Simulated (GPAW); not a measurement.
**Te2Mo (P6_3/mmc): G0W0 with GPAW, start to end**

Wanted: ground state, empty states, screening and self-energy for Te2Mo (P6_3/mmc).

Program: GPAW 26.7.0. Level of theory: PBE and many-body steps on it, plane waves. Results are calculated unless marked as measured.

**The experiments to reproduce.**

- Gap 0.83 ± 0.05 eV: smallest (indirect) gap from electron and hole threshold voltage difference; ionic-liquid gated field-effect transistor; 270 K; film (exfoliated flakes 20-40 nm thick on SiO2/Si) (“Surface transport and band gap structure of exfoliated 2H-MoTe2 crystals”, 2014, arxiv:1407.1219).

- Gap 1.06 eV: direct gap at K (A transition); photoreflectance; 295 K; bulk crystal (commercial Bridgman-grown bulk crystal) (“Photoacoustic and modulated reflectance studies of indirect and direct band gap in van der Waals crystals”, 2017, pmc:5684221).

- Gap 0.94 eV: indirect optical gap from PL (phonon-assisted emission peak); photoluminescence; 300 K; bulk crystal (thick exfoliated flake, about 50 layers or more) (“Direct versus indirect band gap emission and exciton-exciton annihilation in atomically thin molybdenum ditelluride (MoTe2)”, 2016, arxiv:1602.03071).

- Gap 0.88 ± 0.05 eV: indirect optical gap from extrapolated square root of absorption; phonon energy not resolved; optical transmission spectroscopy; 300 K; bulk crystal (exfoliated flakes 32 nm to 20 um thick, from chemical vapour transport crystal) (“Surface transport and band gap structure of exfoliated 2H-MoTe2 crystals”, 2014, arxiv:1407.1219).

- Gap 1.03 eV: direct optical gap (A exciton hot luminescence) from PL; photoluminescence; 300 K; bulk crystal (thick exfoliated flake, about 50 layers or more) (“Direct versus indirect band gap emission and exciton-exciton annihilation in atomically thin molybdenum ditelluride (MoTe2)”, 2016, arxiv:1602.03071).

This is a selection; 1 further report is not listed.

**1. The starting structure**

The structure is hexagonal, space group P6_3/mmc (No. 194). Conventional cell: a = 3.518 Å, b = 3.518 Å, c = 13.974 Å, α = 90.00°, β = 90.00°, γ = 120.00°. Nearest to Te lie 3 Mo at 2.72 Å. Nearest to Mo lie 6 Te at 2.72 Å. Farther neighbours and most contacts between anions are not listed.

Structure file:

```cif
data_structure
_symmetry_space_group_name_H-M 'P6_3/mmc'
_symmetry_Int_Tables_number 194
_cell_length_a 3.5182
_cell_length_b 3.5182
_cell_length_c 13.9736
_cell_angle_alpha 90.000
_cell_angle_beta 90.000
_cell_angle_gamma 120.000
_cell_volume 149.79
loop_
_atom_site_label
_atom_site_type_symbol
_atom_site_symmetry_multiplicity
_atom_site_Wyckoff_symbol
_atom_site_fract_x
_atom_site_fract_y
_atom_site_fract_z
_atom_site_occupancy
Te1 Te 4 f 0.33333 0.66667 0.62100 1
Mo1 Mo 2 c 0.33333 0.66667 0.25000 1
```

The cell and positions come from the Crystallography Open Database and are kept as given unless a step says otherwise. Spin-orbit coupling is left out unless a step names it.

**2. Ground state**

This step: GPAW 26.7.0; DFT, PBE, plane waves, PAW.

The ground-state density comes first.

The input, run.py:

```python
import json
import numpy as np
from gpaw.mpi import world
from ase import Atoms
from gpaw import GPAW, PW, FermiDirac

atoms = Atoms(['Te', 'Te', 'Te', 'Te', 'Mo', 'Mo'],
    cell=[[3.5182000000, 0.0000000000, 0.0000000000],
      [-1.7591000000, 3.0468505756, 0.0000000000],
      [0.0000000000, 0.0000000000, 13.9736000000]],
    scaled_positions=[[0.3333333333, 0.6666666667, 0.6210000000],
      [0.6666666667, 0.3333333333, 0.1210000000],
      [0.3333333333, 0.6666666667, 0.8790000000],
      [0.6666666667, 0.3333333333, 0.3790000000],
      [0.3333333333, 0.6666666667, 0.2500000000],
      [0.6666666667, 0.3333333333, 0.7500000000]],
    pbc=(True, True, True))
calc = GPAW(mode=PW(450),
    xc='PBE',
    kpts={'size': (6, 6, 2), 'gamma': True},
    occupations=FermiDirac(0.001),
    nbands=-9,
    convergence={'density': 1e-6, 'bands': -3},
    maxiter=100,
    txt='gs.txt')
atoms.calc = calc
res = {'energy': atoms.get_potential_energy()}
kpts = calc.get_ibz_k_points()
res['kpts'] = kpts
res['eigenvalues'] = [calc.get_eigenvalues(kpt=k) for k in range(len(kpts))]
res['n_electrons'] = calc.get_number_of_electrons()
calc.write('gs.gpw')

if world.rank == 0:
    with open('result.json', 'w') as f:
        json.dump(res, f, default=lambda x: x.tolist())
```

Run with:

```
$ mpirun -n 8 gpaw python run.py
```

Numbers of over 12 decimals in the logs are rounded to 6 here.

What it wrote:

```text
__  _  _
 | _ |_)|_||  |
 |__||  | ||/\| - 26.7.0

Input parameters:
  mode=PW(ecut=450.000000),
  convergence={'density': 1e-06, 'bands': -3},
  kpts=MonkhorstPack(size=(6, 6, 2), gamma=True),
  maxiter=100,
  nbands=-9,
  occupations=Occupations(name='fermi-dirac', width=0.001, fixmagmom=False),
  xc=XC(name='PBE')
  [... matrices ...]
Diagonalizing LCAO Hamiltonian
Converting LCAO to pw mode

        Te

           Mo

        Te

           Te

        Mo

           Te

Atoms  # Å, Bohr magnetons
|   | symbol |         x |        y |         z |    initial magnetic moments |
| 0 |     Te | -0.000000 | 2.031234 |  8.677606 | ( 0.0000,  0.0000,  0.0000) |
| 1 |     Te |  1.759100 | 1.015617 |  1.690806 | ( 0.0000,  0.0000,  0.0000) |
| 2 |     Te | -0.000000 | 2.031234 | 12.282794 | ( 0.0000,  0.0000,  0.0000) |
| 3 |     Te |  1.759100 | 1.015617 |  5.295994 | ( 0.0000,  0.0000,  0.0000) |
| 4 |     Mo | -0.000000 | 2.031234 |  3.493400 | ( 0.0000,  0.0000,  0.0000) |
| 5 |     Mo |  1.759100 | 1.015617 | 10.480200 | ( 0.0000,  0.0000,  0.0000) |

Unit cell  # Å
| periodic |         x |        y |         z |   lengths |     angles |
|      yes |  3.518200 | 0.000000 |  0.000000 |  3.518200 |  90.000000 |
|      yes | -1.759100 | 3.046851 |  0.000000 |  3.518200 |  90.000000 |
|      yes |  0.000000 | 0.000000 | 13.973600 | 13.973600 | 120.000000 |

Number of symmetries: 12
Symmetry operations  # r_c * U_cc + t_c -> r_c
|    | kind |            matrix            |
|  0 |  σ   |  1, 1, 0,  0,-1, 0,  0, 0, 1 |
|  1 |  S6  |  1, 1, 0, -1, 0, 0,  0, 0,-1 |
|  2 |  E   |  1, 0, 0,  0, 1, 0,  0, 0, 1 |
|  3 |  C2  |  1, 0, 0, -1,-1, 0,  0, 0,-1 |
|  4 |  C2  |  0, 1, 0,  1, 0, 0,  0, 0,-1 |
|  5 |  C3  |  0, 1, 0, -1,-1, 0,  0, 0, 1 |
|  6 |  S6  |  0,-1, 0,  1, 1, 0,  0, 0,-1 |
|  7 |  σ   |  0,-1, 0, -1, 0, 0,  0, 0, 1 |
|  8 |  σ   | -1, 0, 0,  1, 1, 0,  0, 0, 1 |
|  9 |  i   | -1, 0, 0,  0,-1, 0,  0, 0,-1 |
| 10 |  C3  | -1,-1, 0,  1, 0, 0,  0, 0, 1 |
| 11 |  C2  | -1,-1, 0,  0, 1, 0,  0, 0,-1 |

BZ-sampling:
  Number of BZ points: 72
  Number of IBZ points: 14

  Monkhorst-Pack size: [6, 6, 2]
  Monkhorst-Pack shift: [0.083333, 0.083333, 0.25]

K-points  # in reciprocal-cell coordinates
|     |                                coordinates |     weight |
|   0 | (  0.00000000,   0.00000000,   0.00000000) | 0.01388889 |
|   1 | (  0.00000000,   0.00000000,   0.50000000) | 0.01388889 |
|   2 | (  0.16666667,   0.00000000,   0.00000000) | 0.08333333 |
|   3 | (  0.16666667,   0.00000000,   0.50000000) | 0.08333333 |
|   4 | (  0.33333333,  -0.16666667,   0.00000000) | 0.08333333 |
|   5 | (  0.33333333,  -0.16666667,   0.50000000) | 0.08333333 |
|   6 | (  0.33333333,   0.00000000,   0.00000000) | 0.08333333 |
|   7 | (  0.33333333,   0.00000000,   0.50000000) | 0.08333333 |
|   8 | (  0.33333333,   0.33333333,   0.00000000) | 0.02777778 |
|   9 | (  0.33333333,   0.33333333,   0.50000000) | 0.02777778 |
| ... |                                            |            |
|  13 | (  0.50000000,   0.50000000,   0.50000000) | 0.04166667 |

Plane wave coefficients: 3312
Cutoff: 450.000000 eV

Spin-components: 1 (collinear spins)
Bands:           35
Projectors:      32
Spin-degeneracy: 2
Datatype:        complex128

  Storage: CPU
  Wave functions: 24_844_960 bytes (3_105_620 per core)
  Projectors: 18_456_256 bytes (2_307_032 per core)
  [... matrices ...]
Parallelization:
  kpt:    8
  domain: 1
  band:   1

Density:
  Valence electrons: 52.0
  Components: 1
  Grid points: [18 18 70]
  Charge: 0.0  # |e|

Potential:
  Grid points: [18 18 70]

species:
  Te:
    name:    Tellurium
    Z:       52.0
    valence: 6
    core:    46
    charge:  0.0  # [|e|]
    compensation charges:
      type: gauss
      rc: 0.36  # [Å]
      lmax: 2
    cutoffs:
      filter: 2.09  # [Å]
      core: 3.17  # [Å]
    projectors
    | kind |    occ | energy [eV] | rcut [Å] |
    |   5s |  2.000 |     -15.089 |    1.180 |
    |   5p |  4.000 |      -5.955 |    1.196 |
    |    s |        |      12.123 |    1.180 |
    |    p |        |      21.256 |    1.196 |
    |    d |        |       0.000 |    1.238 |

    Using partial waves for Te as LCAO basis

  Mo:
    name:    Molybdenum
    Z:       42.0
    valence: 14
    core:    28
    charge:  0.0  # [|e|]
    compensation charges:
      type: gauss
      rc: 0.38  # [Å]
      lmax: 2
    cutoffs:
      filter: 2.16  # [Å]
      core: 1.42  # [Å]
    projectors
    | kind |    occ | energy [eV] | rcut [Å] |
    |   4s |  2.000 |     -64.307 |    1.238 |
    |   5s |  1.000 |      -4.084 |    1.238 |
    |   4p |  6.000 |     -38.491 |    1.296 |
    |   5p |  0.000 |      -1.044 |    1.296 |
    |   4d |  5.000 |      -3.754 |    1.296 |
    |    d |        |      23.458 |    1.296 |

    Using partial waves for Mo as LCAO basis

Reference energy: -959430.878998  # eV

eigensolver:
  PPCG
  Converge bands: -3
  niter=2

density mixing:
  MSR1-Mixer
  Pratt-step length: 0.05
  Maximum mixing coefficient: 0.75
  Old densities: 10
  SVD Regularization: 0.005
  Good broyden scale: 1.0
  Trust region scale: 1.0
  Backstep threshold: 4.0
  History deletion threshold: 6.0
  Fourier metric: weight=20.0, sigma=0.015

occupation numbers:
  Fermi-Dirac:
    width: 0.0010  # eV

poisson solver:
  ecut: 3600.000000  # eV

xc functional:
  name: PBE with 2 nearest neighbor stencil

Initialization done in: 1.345 s

convergence criteria:
- Maximum integral of absolute [dens]ity change: 1e-06 electrons / valence electron
- Maximum [total energy] change in last 3 cyles: 0.0005 eV / valence electron
- Maximum integral of absolute [eigenst]ate change: 4e-08 eV^2 / valence electron
maximum number of iterations: 100

SCF iterations
|iter     |     time |      energy | eigst |  dens |
|iter:   1|  |  -38.382282 | +0.60 |       |
|iter:   2|  |  -38.021609 | -1.22 | -1.07 |
|iter:   3|  |  -37.170509 | -1.21 | -1.12 |
|iter:   4|  |  -36.969946 | -1.38 | -1.41 |
|iter:   5|  |  -36.965122 | -2.54 | -1.84 |
|iter:   6|  |  -36.980539c| -2.28 | -2.12 |
|iter:   7|  |  -36.963803c| -2.30 | -2.24 |
|iter:   8|  |  -36.963760c| -4.35 | -2.95 |
|iter:   9|  |  -36.963766c| -5.93 | -3.64 |
|iter:  10|  |  -36.963767c| -7.08 | -4.29 |
|iter:  11|  |  -36.963767c| -7.84c| -5.06 |
|iter:  12|  |  -36.963767c| -8.25c| -5.63 |
|iter:  13|  |  -36.963767c| -8.69c| -6.46c|

Converged in 13 steps
SCF loop duration: 6.659 s (0.512 s/step)
Energy contributions relative to reference atoms: (reference = -959430.878998)
  [... matrices ...]
Energy contributions:
  Kinetic:          18.986341
  Coulomb:         -25.596069
  Zero:             -0.164013
  External:          0.000000
  Xc:              -30.190026
  Entropy:          -0.000000
  Spinorbit:         0.000000
  ----------------------------
  Free energy:     -36.963767
  Extrapolated:    -36.963767

dipole moment: (-0.000099, -0.000172, -0.000789)  # |e|*Ang

Fermi level: 8.863
Eigenvalues  # (at kpt = [0.000, 0.000, 0.000])
| band index |      eig [eV] | occ [0-2] |
|          0 |       -52.716 |     2.000 |
|        ... |               |           |
|         18 |         6.327 |     2.000 |
|         19 |         7.086 |     2.000 |
|         20 |         7.092 |     2.000 |
|         21 |         7.092 |     2.000 |
|         22 |         7.127 |     2.000 |
|         23 |         7.127 |     2.000 |
|         24 |         7.814 |     2.000 |
|         25 |         8.138 |     2.000 |
|         26 |        11.035 |     0.000 |
[...]
|         30 |        11.260 |     0.000 |
|         31 |        11.260 |     0.000 |
|         32 |        11.514 |     0.000 |
|         33 |        11.514 |     0.000 |
|         34 |        13.861 |     0.000 |

Gap: 0.819 eV
Transition (v -> c):
  (s=0, k=0, n=25, [0.00, 0.00, 0.00]) -> (s=0, k=4, n=26, [0.33, -0.17, 0.00])
Direct/indirect transitions are different
Direct gap: 1.027 eV
Transition at: (s=0, k=8, n=25, [0.33, 0.33, 0.00])
# Writing to gs.gpw (mode='')
  [... matrices ...]
```

Wall time 10 s (8 MPI ranks of Arm Neoverse V1, shared host); peak memory 1.5 GiB.

This step gave:

| Property | Result |
| --- | --- |
| total energy | -36.96 eV |
| gap | 0.8190 eV |
| k of the valence top | 0, 0, 0 |
| k of the conduction bottom | 0.3333, -0.1667, 0 |
| least direct gap | 1.027 eV |

The gap is indirect, with the least direct gap 0.21 eV higher.

**3. Bands along the symmetry lines**

The cheap functional maps the bands first; the places of the edges decide which points the dearer methods must see.

The input, run.py:

```python
import json
import numpy as np
from gpaw.mpi import world
from gpaw import GPAW

path = [[0.000000, 0.000000, 0.000000],
    [0.062500, 0.000000, 0.000000],
    [0.125000, 0.000000, 0.000000],
    [0.187500, 0.000000, 0.000000],
    [0.250000, 0.000000, 0.000000],
    [0.312500, 0.000000, 0.000000],
    [0.375000, 0.000000, 0.000000],
    [0.437500, 0.000000, 0.000000],
    [0.500000, 0.000000, 0.000000],
    [0.479167, 0.041667, 0.000000],
    [0.458333, 0.083333, 0.000000],
    [0.437500, 0.125000, 0.000000],
    [0.416667, 0.166667, 0.000000],
    [0.395833, 0.208333, 0.000000],
    [0.375000, 0.250000, 0.000000],
    [0.354167, 0.291667, 0.000000],
    [0.333333, 0.333333, 0.000000],
    [0.291667, 0.291667, 0.000000],
    [0.250000, 0.250000, 0.000000],
    [0.208333, 0.208333, 0.000000],
    [0.166667, 0.166667, 0.000000],
    [0.125000, 0.125000, 0.000000],
    [0.083333, 0.083333, 0.000000],
    [0.041667, 0.041667, 0.000000],
    [0.000000, 0.000000, 0.000000],
    [0.000000, 0.000000, 0.062500],
    [0.000000, 0.000000, 0.125000],
    [0.000000, 0.000000, 0.187500],
    [0.000000, 0.000000, 0.250000],
    [0.000000, 0.000000, 0.312500],
    [0.000000, 0.000000, 0.375000],
    [0.000000, 0.000000, 0.437500],
    [0.000000, 0.000000, 0.500000],
    [0.062500, 0.000000, 0.500000],
    [0.125000, 0.000000, 0.500000],
    [0.187500, 0.000000, 0.500000],
    [0.250000, 0.000000, 0.500000],
    [0.312500, 0.000000, 0.500000],
    [0.375000, 0.000000, 0.500000],
    [0.437500, 0.000000, 0.500000],
    [0.500000, 0.000000, 0.500000],
    [0.479167, 0.041667, 0.500000],
    [0.458333, 0.083333, 0.500000],
    [0.437500, 0.125000, 0.500000],
    [0.416667, 0.166667, 0.500000],
    [0.395833, 0.208333, 0.500000],
    [0.375000, 0.250000, 0.500000],
    [0.354167, 0.291667, 0.500000],
    [0.333333, 0.333333, 0.500000],
    [0.291667, 0.291667, 0.500000],
    [0.250000, 0.250000, 0.500000],
    [0.208333, 0.208333, 0.500000],
    [0.166667, 0.166667, 0.500000],
    [0.125000, 0.125000, 0.500000],
    [0.083333, 0.083333, 0.500000],
    [0.041667, 0.041667, 0.500000],
    [0.000000, 0.000000, 0.500000],
    [0.500000, 0.000000, 0.500000],
    [0.500000, 0.000000, 0.437500],
    [0.500000, 0.000000, 0.375000],
    [0.500000, 0.000000, 0.312500],
    [0.500000, 0.000000, 0.250000],
    [0.500000, 0.000000, 0.187500],
    [0.500000, 0.000000, 0.125000],
    [0.500000, 0.000000, 0.062500],
    [0.500000, 0.000000, 0.000000],
    [0.333333, 0.333333, 0.500000],
    [0.333333, 0.333333, 0.437500],
    [0.333333, 0.333333, 0.375000],
    [0.333333, 0.333333, 0.312500],
    [0.333333, 0.333333, 0.250000],
    [0.333333, 0.333333, 0.187500],
    [0.333333, 0.333333, 0.125000],
    [0.333333, 0.333333, 0.062500],
    [0.333333, 0.333333, 0.000000]]
calc = GPAW('gs.gpw').fixed_density(kpts=path,
    symmetry='off',
    nbands=36,
    convergence={'bands': 32},
    txt='bands.txt')
res = {}
kpts = calc.get_ibz_k_points()
res['kpts'] = kpts
res['eigenvalues'] = [calc.get_eigenvalues(kpt=k) for k in range(len(kpts))]
res['n_electrons'] = calc.get_number_of_electrons()

if world.rank == 0:
    with open('result.json', 'w') as f:
        json.dump(res, f, default=lambda x: x.tolist())
```

Run with:

```
$ mpirun -n 8 gpaw python run.py
```

What it wrote:

```text
Diagonalizing LCAO Hamiltonian
Converting LCAO to pw mode
convergence criteria:
- Maximum integral of absolute [eigenst]ate change: 4e-08 eV^2 / valence electron
maximum number of iterations: 100

SCF iterations
|iter     |     time |      energy | eigst |  dens |
|iter:   1|  |             | +0.40 |       |
|iter:   2|  |             | -1.08 |       |
|iter:   3|  |             | -2.19 |       |
[...]
|iter:   8|  |             | -5.96 |       |
|iter:   9|  |             | -6.69 |       |
|iter:  10|  |             | -7.43c|       |
SCF steps: 10
  __  _  _
 | _ |_)|_||  |
 |__||  | ||/\| - 26.7.0

Input parameters:
  mode=PW(ecut=450.000000),
  convergence={'bands': 32},
  gpts=array([18, 18, 70]),
  kpts=KPoints(kpts=array([[0.      , 0.      , 0.      ],
         [0.0625  , 0.      , 0.      ],
         [0.125   , 0.      , 0.      ],
         [0.1875  , 0.      , 0.      ],
[...]
[0.479167, 0.041667, 0.      ],
         [0.458333, 0.083333, 0.      ],
[...]
[0.416667, 0.166667, 0.      ],
[...]
[0.5     , 0.      , 0.0625  ],
         [0.5     , 0.      , 0.      ],
[...]
[0.333333, 0.333333, 0.125   ],
         [0.333333, 0.333333, 0.0625  ],
         [0.333333, 0.333333, 0.      ]])),
  maxiter=100,
  nbands=36,
  occupations=Occupations(name='fermi-dirac', width=0.001, fixmagmom=False),
  parallel={},
  symmetry=Symmetry(point_group=False, time_reversal=False),
  xc=XC(name='PBE')
```

It took 25 s on 8 MPI ranks; peak memory 1.8 GiB; 3.3 min of CPU time.

Numbers from this step:

```yaml
gap: 0.7177 eV
k_of_the_valence_top: 0, 0, 0
k_of_the_conduction_bottom: 0.2083, 0.2083, 0
least_direct_gap: 1.027 eV
```

The gap is 0.718 eV, −0.101 eV from the run before at this level.

Electronic bands along the path, in eV, zero at the top of the highest filled band:

| point | band 23 | band 24 | band 25 | band 26 | band 27 | band 28 | band 29 | band 30 |
| --- | --- | --- | --- | --- | --- | --- | --- | --- |
| Γ | -1.01 | -1.01 | -0.32 | 0.00 | 2.90 | 2.90 | 3.03 | 3.03 |
| halfway | -1.15 | -1.08 | -0.90 | -0.83 | 1.18 | 1.76 | 1.86 | 1.92 |
| M | -1.01 | -0.96 | -0.61 | -0.33 | 1.25 | 1.31 | 1.44 | 1.77 |
| halfway | -1.92 | -1.63 | -0.51 | -0.27 | 1.17 | 1.30 | 1.74 | 1.79 |
| K | -1.82 | -1.82 | -0.31 | -0.07 | 0.95 | 0.95 | 1.16 | 2.16 |
| halfway | -1.10 | -0.83 | -0.82 | -0.68 | 0.82 | 1.56 | 1.58 | 1.59 |
| Γ | -1.01 | -1.01 | -0.32 | 0.00 | 2.90 | 2.90 | 3.03 | 3.03 |
| halfway | -1.02 | -1.02 | -0.21 | -0.02 | 2.91 | 2.91 | 2.98 | 2.98 |
| A | -1.03 | -1.03 | -0.08 | -0.08 | 2.93 | 2.93 | 2.93 | 2.93 |
| halfway | -1.18 | -1.18 | -0.88 | -0.88 | 1.45 | 1.45 | 1.99 | 1.99 |
| L | -0.97 | -0.97 | -0.47 | -0.47 | 1.27 | 1.27 | 1.62 | 1.62 |
| halfway | -1.87 | -1.87 | -0.39 | -0.39 | 1.25 | 1.25 | 1.79 | 1.79 |
| H | -1.97 | -1.97 | -0.21 | -0.21 | 0.96 | 0.96 | 1.62 | 1.62 |
| halfway | -1.07 | -1.07 | -0.72 | -0.72 | 1.11 | 1.11 | 1.70 | 1.70 |
| A | -1.03 | -1.03 | -0.08 | -0.08 | 2.93 | 2.93 | 2.93 | 2.93 |
| jump to L | -0.97 | -0.97 | -0.47 | -0.47 | 1.27 | 1.27 | 1.62 | 1.62 |
| halfway | -0.99 | -0.96 | -0.57 | -0.37 | 1.25 | 1.30 | 1.49 | 1.73 |
| M | -1.01 | -0.96 | -0.61 | -0.33 | 1.25 | 1.31 | 1.44 | 1.77 |
| jump to H | -1.97 | -1.97 | -0.21 | -0.21 | 0.96 | 0.96 | 1.62 | 1.62 |
| halfway | -1.89 | -1.89 | -0.28 | -0.12 | 0.96 | 0.96 | 1.30 | 1.98 |
| K | -1.82 | -1.82 | -0.31 | -0.07 | 0.95 | 0.95 | 1.16 | 2.16 |

**4. Empty states on the mesh, 6×6×1 mesh, 972 bands**

The sums over transitions need many empty states on a uniform mesh; this step solves for them.

The input, run.py:

```python
import json
import numpy as np
from gpaw.mpi import world
from gpaw import GPAW

calc = GPAW('gs.gpw').fixed_density(kpts={'size': (6, 6, 1), 'gamma': True},
    parallel={'domain': 1, 'band': 1},
    txt='nscf.txt')
calc.diagonalize_full_hamiltonian(nbands=972)
calc.write('full.gpw', mode='all')
res = {}
kpts = calc.get_ibz_k_points()
res['kpts'] = kpts
res['eigenvalues'] = [calc.get_eigenvalues(kpt=k) for k in range(len(kpts))]
res['n_electrons'] = calc.get_number_of_electrons()

if world.rank == 0:
    with open('result.json', 'w') as f:
        json.dump(res, f, default=lambda x: x.tolist())
```

Run with:

```
$ mpirun -n 7 gpaw python run.py
```

What it wrote:

```text
Diagonalizing LCAO Hamiltonian
Converting LCAO to pw mode
convergence criteria:
- Maximum integral of absolute [eigenst]ate change: 4e-08 eV^2 / valence electron
maximum number of iterations: 100

SCF iterations
|iter     |     time |      energy | eigst |  dens |
|iter:   1|  |             | +0.42 |       |
|iter:   2|  |             | -1.11 |       |
|iter:   3|  |             | -2.21 |       |
[...]
|iter:   8|  |             | -6.28 |       |
|iter:   9|  |             | -7.07 |       |
|iter:  10|  |             | -7.70c|       |
SCF steps: 10
  __  _  _
 | _ |_)|_||  |
 |__||  | ||/\| - 26.7.0

Input parameters:
  mode=PW(ecut=450.000000),
  convergence={'density': 1e-06, 'bands': -3},
  gpts=array([18, 18, 70]),
  kpts=MonkhorstPack(size=(6, 6, 1), gamma=True),
  maxiter=100,
  nbands=35,
  occupations=Occupations(name='fermi-dirac', width=0.001, fixmagmom=False),
  parallel={'domain': 1, 'band': 1},
  xc=XC(name='PBE')
Matrix size: 3169x3169
# Writing to full.gpw (mode='all')
  [... matrices ...]

timing:  # [seconds]
  Total: 37.507  # ━━━━━━━━━━━━━━━━━━━━━━━━━━━━━━━━━━━━━━━━━━━━━━━━━━━━━━━━━━
```

Wall time 42 s (7 MPI ranks); peak memory 6.1 GiB.

Numbers from this step:

| Property | Result |
| --- | --- |
| gap | 0.8190 eV |
| k of the valence top | 0, 0, 0 |
| k of the conduction bottom | 0.3333, -0.1667, 0 |
| least direct gap | 1.027 eV |
| k points computed | 7 |
| lowest point of the top converged band, above the valence top | 183.4511 eV |

On this mesh the gap is 0.819 eV.

(Part 1 of 2 ends here.)

[Paths, hosts, dates, memory and timing lines, banners, echoed tables and standing remarks are left out of the program output.]

[Logs are printed without paths, hosts, clocks, repeated set-up lines and the standing remarks that a program may print on its own settings, such as how far it seeks lower states.]

[Runs of the session that timed out or met a known fault of the program may be left out.]

[Hosts, paths, dates, database ids (printed as entryN), source tags and the programs' standing remarks are cut or masked in the printed files.]
